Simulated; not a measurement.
# Ce (Fm-3m): thermal expansion from first principles, part 2 of 4

Wanted: α(T), C_P(T) and B(T) of Ce in the quasi-harmonic approximation.

DFT PBE, scalar-relativistic, plane waves, PAW.

So far. Step 2 (Probe on a coarse mesh): The start is under -6.4 GPa at this level and looks like a metal on this mesh. Step 5 (Tight relaxation): The residual pressure is 3.2e-5 GPa, small enough for phonons.

## (6) The quasi-harmonic study, q-mesh 2×2×2

The study relaxes the crystal at several strains, solves the phonons on some of them and minimises the free energy at each temperature (static energy, vibrations, the electrons in a metal, and PV under a set pressure); the q-mesh sets how far the force constants reach.

The input, input.yaml:

```yaml
crystal:
  lattice:
    - [0.0, 2.36405011, 2.36405011]
    - [2.36405011, 0.0, 2.36405011]
    - [2.36405011, 2.36405011, 0.0]
  atoms:
    - { symbol: Ce, position: [0.0, 0.0, 0.0] }
kpoints:
  mp_grid: { grid: [16, 16, 16] }
hamiltonian:
  xc: pbe
scf:
  occupations: { method: methfessel_paxton, width: 0.15 }
output:
  eigenvalues: true
phonons:
  method: dfpt
  qmesh: [2, 2, 2]
  temperatures: { t_max: 1200.0, t_step: 50 }
  thermal_expansion: {}
```

Started as:

```sh
> dft run input.yaml --threads 4 --pin off --max-ram 8192MiB --backend cpu --events-out ev --progress --plain --runs-dir out
```

Numbers of over 12 decimals in the logs are rounded to 6 here.

The program printed:

```text
[...]
Crystal: 1 atoms, lattice volume = 26.424 Å³
Basis set: ecut = 487.2 eV, 645 PW (Γ), exchange–correlation on 50×50×50 points (8 copies of the dense FFT grid, shifted against one another)
Bands: 16, of which v1, the nominal top of the filled ones, is band 6 counted from 1 (5 counted from 0)
Symmetry: 48 space group operations
[...]
k-points: 145 of 4096
[...]
SCF iter   1: F=—  HF=-6579.521623 eV  |F-HF|=—  |Δ(HF+E_count)|=         —  Δρ=2.59e-1  dr2=1.15e1  ethr=3.10e-3  ⟨swp⟩=5.6  Hψ=12039  notcnv=0
[...]
SCF iter  13: F=-6575.595094 eV  HF=-6575.595094 eV  |F-HF|=9.09e-13  |Δ(HF+E_count)|=  1.09e-11  S|Δr|=    0.00e0  Δρ=7.41e-8  dr2=2.57e-13  ethr=1.00e-12  ⟨swp⟩=10.9  Hψ=10452  notcnv=0
SCF 1 converged in 13 iterations: F = -6575.595094 eV  dr2 = 2.57e-13
[...]
relax step   1: F+E_penalty+E_count = -6575.59509358 eV  Δ(F+E_penalty+E_count) = +0.000e0 eV  max|allowed force component| = 0.000e0 eV/Å  Δτ_max = 0.0000 Å  (13 SCF iters, accepted)
SCF converged after 13 iterations
[...]
Free energy (F): -6575.595094 eV
[...]
Internal energy: -6575.597934 eV  (E = F + TS)
E sigma→0 (E₀):  -6575.595804 eV
Entropy (-TS):   0.002840 eV (2.840 meV/atom)
Fermi energy:    16.438324 eV
[...]
--- Stress (GPa, compression-positive) ---
       -0.001499      -0.000000       0.000000
       -0.000000      -0.001499       0.000000
        0.000000      -0.000000      -0.001499
  P = ⅓ Tr σ = -0.0015 GPa (-0.015 kbar)
--- Band table (eV; the first three rows and the last of 145) ---
  k-point 0: bands = [... 2 lower, 0.4832, 0.4832, 13.5388, 16.1974, 16.7949, 16.7949, 16.7949, 17.5580, ... 6 higher]
  k-point 1: bands = [... 2 lower, 0.4687, 0.4687, 13.7178, 16.1477, 16.7793, 16.8014, 16.8014, 17.4460, ... 6 higher]
  k-point 2: bands = [... 2 lower, 0.4276, 0.4276, 14.1777, 16.0502, 16.7339, 16.8212, 16.8212, 17.2785, ... 6 higher]
  k-point 144: bands = [... 2 lower, -1.4369, -0.6523, 15.2205, 16.4582, 16.4582, 16.6329, 17.0983, 17.0983, ... 6 higher]
── thermal expansion: 3 new cells, 3 in all ──
thermal expansion: relaxation of cell 2
thermal expansion: relaxation of cell 3
── thermal expansion: 2 new cells, 5 in all ──
thermal expansion: relaxation of cell 4
thermal expansion: lower-state search of cell 4
thermal expansion: electrons of cell 4
thermal expansion: phonons of cell 4
thermal expansion: relaxation of cell 5
thermal expansion: electrons of cell 1
thermal expansion: electrons of cell 2
thermal expansion: electrons of cell 3
thermal expansion: electrons of cell 5
thermal expansion: phonons of cell 5
── thermal expansion: 5 new cells, 10 in all ──
thermal expansion: relaxation of cell 6
thermal expansion: relaxation of cell 7
thermal expansion: relaxation of cell 8
thermal expansion: relaxation of cell 9
thermal expansion: relaxation of cell 10
thermal expansion: electrons of cell 6
thermal expansion: electrons of cell 7
thermal expansion: electrons of cell 8
thermal expansion: electrons of cell 9
thermal expansion: electrons of cell 10
thermal expansion: phonons of cell 6
thermal expansion: phonons of cell 7
--- Relaxed structure (1 steps of the walk, 1 accepted, 0 SCFs on fresh bases) ---
  F+E_penalty+E_count = -6575.59509358 eV   max|allowed force component| = 0.000e0 eV/Å
  atoms:
    - { symbol: Ce, position: [0.0, 0.0, 0.0] }
--- Thermal expansion: 10 cells in 3 rounds, 0 GPa ---
  no lower state was reached at cell 4; its state was not examined: fill_not_monotonic
  without vibrations: a 3.34294, b 3.34294, c 3.34294 Å, V 26.4163 Å³, B 40.46 GPa
  at 0 K: a 3.34415, b 3.34415, c 3.34415 Å, V 26.4449 Å³, B 40.02 GPa
  zero-point expansion: a +0.036, b +0.036, c +0.036, V +0.108 %
      T/K        a/Å        b/Å        c/Å       V/Å³ | expansion of a, b, c, V (1e-6/K)   | that of V in the mean from 25 °C | C_P, C_V (J/mol K of the cell) | B_T, B_S (GPa)
     0.00    3.34415    3.34415    3.34415    26.4449 |    0.00    0.00    0.00    0.00 |   15.33 |     0.000     0.000 |    40.02    40.02
   150.00    3.34595    3.34595    3.34595    26.4878 |    5.88    5.88    5.88   17.65 |   19.96 |    24.620    24.591 |    39.26    39.31
   298.15    3.34926    3.34926    3.34926    26.5663 |    7.37    7.37    7.37   22.10 |       - |    26.447    26.358 |    38.08    38.20
   400.00    3.35194    3.35194    3.35194    26.6301 |    8.35    8.35    8.35   25.06 |   23.59 |    27.388    27.239 |    37.19    37.40
   550.00    3.35655    3.35655    3.35655    26.7402 |   10.04   10.04   10.04   30.13 |   25.99 |    28.881    28.593 |    35.82    36.19
   700.00    3.36213    3.36213    3.36213    26.8737 |   12.18   12.18   12.18   36.54 |   28.80 |    30.740    30.220 |    34.39    34.98
   850.00    3.36894    3.36894    3.36894    27.0374 |   14.92   14.92   14.92   44.77 |   32.14 |    33.154    32.242 |    32.89    33.82
  1000.00    3.37733    3.37733    3.37733    27.2399 |   18.35   18.35   18.35   55.04 |   36.12 |    36.205    34.647 |    31.35    32.76
  1150.00    3.38765    3.38765    3.38765    27.4903 |   22.43   22.43   22.43   67.28 |   40.83 |    39.894    37.327 |    29.79    31.83
  1200.00    3.39157    3.39157    3.39157    27.5860 |   23.91   23.91   23.91   71.73 |   42.56 |    41.258    38.256 |    29.27    31.57
  the static fit leaves 0.001 meV an atom of the energies and, of the stresses, 0.000 GPa of each cell's largest along a strain (root mean squares over the cells), whose Pulay part it has at -0.003 GPa
  vibrations' free energy: its fit passes through its cells
  the electrons' free energy at temperature is in it; its fit leaves 0.0058 meV an atom at the most
  free energies summed between the sampled wave vectors
  estimated error of the fitted expansion in any direction: up to 0.120e-6/K, at 1200 K, with few degrees of freedom (an estimate, not a bound: it was exceeded on models of known expansion)
  by sums over the sampled wave vectors an expansion of the volume parts by up to 16.07e-6/K
  by a static energy of one degree less an expansion of the volume parts by up to 0.10e-6/K
  the FFT grids of the static calculations differ: 24 × 24 × 24, 25 × 25 × 25
```

Elapsed: 3.1 min, on 4 threads of Intel Xeon Platinum 8559C (Emerald Rapids), shared host; peak memory 1.6 GiB.

This step gave:

- pressure: -0.001499 GPa
- volume expansion coefficient at 298 K: 22.11 1e-6/K
- C_P at 298 K: 26.45 J/mol-atom/K
- entropy at 298 K: 54.60 J/mol-atom/K
- isothermal bulk modulus at 298 K: 38.08 GPa
- Grüneisen parameter at 298 K: 0.5109
- volume at 298 K: 26.57 Å³/atom
- principal linear expansion coefficients at 298 K: 7.368, 7.368, 7.368 1e-6/K

Strained cells of the study; zero-point energy where phonons were solved; the pressures are stresses at a fixed cutoff and can carry an offset from the finite basis. Expansion cells, by row:

| cell | \|a\| (Å) | \|b\| (Å) | \|c\| (Å) | V (Å³/atom) | E - E_lowest (meV/atom) | pressure, compression positive (GPa) | gap (eV) | zero-point energy (meV/atom) |
| --- | --- | --- | --- | --- | --- | --- | --- | --- |
| 1 | 3.343 | 3.343 | 3.343 | 26.42 | 0 | -0.005 | - | - |
| 2 | 3.37 | 3.37 | 3.37 | 27.06 | 1.881 | -0.924 | - | - |
| 3 | 3.317 | 3.317 | 3.317 | 25.8 | 1.941 | 1.016 | - | - |
| 4 | 3.343 | 3.343 | 3.343 | 26.43 | 0 | -0.012 | - | 13.71 |
| 5 | 3.36 | 3.36 | 3.36 | 26.83 | 0.762 | -0.599 | - | 13.6 |
| 6 | 3.383 | 3.383 | 3.383 | 27.38 | 4.116 | -1.338 | - | 13.44 |
| 7 | 3.403 | 3.403 | 3.403 | 27.87 | 9.093 | -1.925 | - | 13.28 |
| 8 | 3.31 | 3.31 | 3.31 | 25.65 | 3.019 | 1.281 | - | - |
| 9 | 3.327 | 3.327 | 3.327 | 26.04 | 0.735 | 0.614 | - | - |
| 10 | 3.43 | 3.43 | 3.43 | 28.54 | 18.73 | -2.646 | - | - |

Quasi-harmonic; a, b, c are the run's own cell vectors. Expansion, by row:

```csv
T (K),a (Å),b (Å),c (Å),alpha (deg),beta (deg),gamma (deg),cell volume (Å³/cell),alpha_a (1e-6/K),alpha_b (1e-6/K),alpha_c (1e-6/K),alpha_V (1e-6/K),C_P (J/mol-atom/K),C_V (J/mol-atom/K),S (J/mol-atom/K),B_T (GPa),B_S (GPa),Grueneisen,extrapolation,fit error (1e-6/K)
0,3.344,3.344,3.344,60,60,60,26.44,0,0,0,0,0,0,0,40.02,40.02,-,0,0
50,3.344,3.344,3.344,60,60,60,26.45,3.04,3.04,3.04,9.11,17.49,17.49,13.05,39.91,39.92,0.331,0,0.01
100,3.345,3.345,3.345,60,60,60,26.47,5.06,5.06,5.06,15.17,23.04,23.02,27.36,39.61,39.64,0.416,0,0.01
150,3.346,3.346,3.346,60,60,60,26.49,5.88,5.88,5.88,17.65,24.62,24.59,37.05,39.26,39.31,0.45,0,0.01
200,3.347,3.347,3.347,60,60,60,26.51,6.44,6.44,6.44,19.32,25.41,25.36,44.25,38.88,38.95,0.473,0,0.01
250,3.348,3.348,3.348,60,60,60,26.54,6.92,6.92,6.92,20.76,25.98,25.91,49.98,38.48,38.58,0.493,0,0.01
298.1,3.349,3.349,3.349,60,60,60,26.57,7.37,7.37,7.37,22.1,26.45,26.36,54.6,38.08,38.2,0.511,0,0.01
300,3.349,3.349,3.349,60,60,60,26.57,7.39,7.39,7.39,22.16,26.46,26.37,54.76,38.06,38.19,0.512,0,0.01
350,3.351,3.351,3.351,60,60,60,26.6,7.86,7.86,7.86,23.58,26.93,26.81,58.88,37.63,37.8,0.53,0,0.01
400,3.352,3.352,3.352,60,60,60,26.63,8.35,8.35,8.35,25.06,27.39,27.24,62.5,37.19,37.4,0.549,0,0.01
450,3.353,3.353,3.353,60,60,60,26.66,8.88,8.88,8.88,26.63,27.86,27.67,65.75,36.74,36.99,0.568,0,0.01
500,3.355,3.355,3.355,60,60,60,26.7,9.44,9.44,9.44,28.31,28.36,28.12,68.72,36.29,36.59,0.588,0,0.02
550,3.357,3.357,3.357,60,60,60,26.74,10.04,10.04,10.04,30.13,28.88,28.59,71.44,35.82,36.19,0.608,0,0.02
600,3.358,3.358,3.358,60,60,60,26.78,10.7,10.7,10.7,32.09,29.45,29.1,73.98,35.35,35.78,0.629,0,0.02
650,3.36,3.36,3.36,60,60,60,26.83,11.41,11.41,11.41,34.22,30.07,29.64,76.36,34.88,35.38,0.651,0,0.02
700,3.362,3.362,3.362,60,60,60,26.87,12.18,12.18,12.18,36.54,30.74,30.22,78.61,34.39,34.98,0.673,0,0.02
750,3.364,3.364,3.364,60,60,60,26.92,13.02,13.02,13.02,39.06,31.48,30.85,80.76,33.9,34.59,0.696,0,0.02
800,3.367,3.367,3.367,60,60,60,26.98,13.93,13.93,13.93,41.8,32.28,31.52,82.82,33.4,34.2,0.72,0,0.03
850,3.369,3.369,3.369,60,60,60,27.04,14.92,14.92,14.92,44.77,33.15,32.24,84.8,32.89,33.82,0.744,0,0.03
900,3.372,3.372,3.372,60,60,60,27.1,15.99,15.99,15.99,47.96,34.1,33.01,86.72,32.38,33.46,0.768,0,0.04
950,3.374,3.374,3.374,60,60,60,27.17,17.13,17.13,17.13,51.39,35.12,33.81,88.59,31.87,33.1,0.792,0,0.04
1000,3.377,3.377,3.377,60,60,60,27.24,18.35,18.35,18.35,55.04,36.2,34.65,90.42,31.35,32.76,0.817,0,0.04
1050,3.381,3.381,3.381,60,60,60,27.32,19.64,19.64,19.64,58.92,37.37,35.52,92.21,30.83,32.43,0.841,0,0.05
1100,3.384,3.384,3.384,60,60,60,27.4,21,21,21,63,38.6,36.41,93.98,30.3,32.12,0.865,0,0.05
1150,3.388,3.388,3.388,60,60,60,27.49,22.43,22.43,22.43,67.28,39.89,37.33,95.72,29.79,31.83,0.889,0,0.07
1200,3.392,3.392,3.392,60,60,60,27.59,23.91,23.91,23.91,71.73,41.26,38.26,97.45,29.27,31.57,0.912,0,0.12
```

The expansion coefficient by temperature; values in 1e-6/K:

```
temperature (K)  volume  principal 1
              0       0            0
             50    9.11         3.04
            100    15.2         5.06
            150    17.6         5.88
            200    19.3         6.44
            250    20.8         6.92
            298    22.1         7.37
            300    22.2         7.39
            350    23.6         7.86
            400    25.1         8.35
            450    26.6         8.88
            500    28.3         9.44
            550    30.1         10.0
            600    32.1         10.7
            650    34.2         11.4
            700    36.5         12.2
            750    39.1         13.0
            800    41.8         13.9
            850    44.8         14.9
            900    48.0         16.0
            950    51.4         17.1
           1000    55.0         18.4
           1050    58.9         19.6
           1100      63           21
           1150    67.3         22.4
           1200    71.7         23.9
```

At 298 K the volume expansion is 22.1 × 10⁻⁶/K and B_T is 38.1 GPa. The q-mesh is coarse, so this is a first estimate. The program raised the cutoff to 487.2 eV by itself: with no cutoff typed, the study takes about 1.16 times the default for its relaxations and scales it with the volume for the phonons.

(Continued in part 3 of 4.)

[Logs are printed without paths, hosts, clocks, repeated set-up lines and the standing remarks that a program may print on its own settings, such as how far it seeks lower states.]

[Hosts, paths, dates, database ids (printed as entryN), source tags and the programs' standing remarks are cut or masked in the printed files.]

[A step with changed settings may run another functional than the one named; its input shows which.]

[Pressures of single members of a volume series are the stress at the run's cutoff; with an incomplete basis they can lie off −dE/dV of the same runs, and they are not shown converged.]
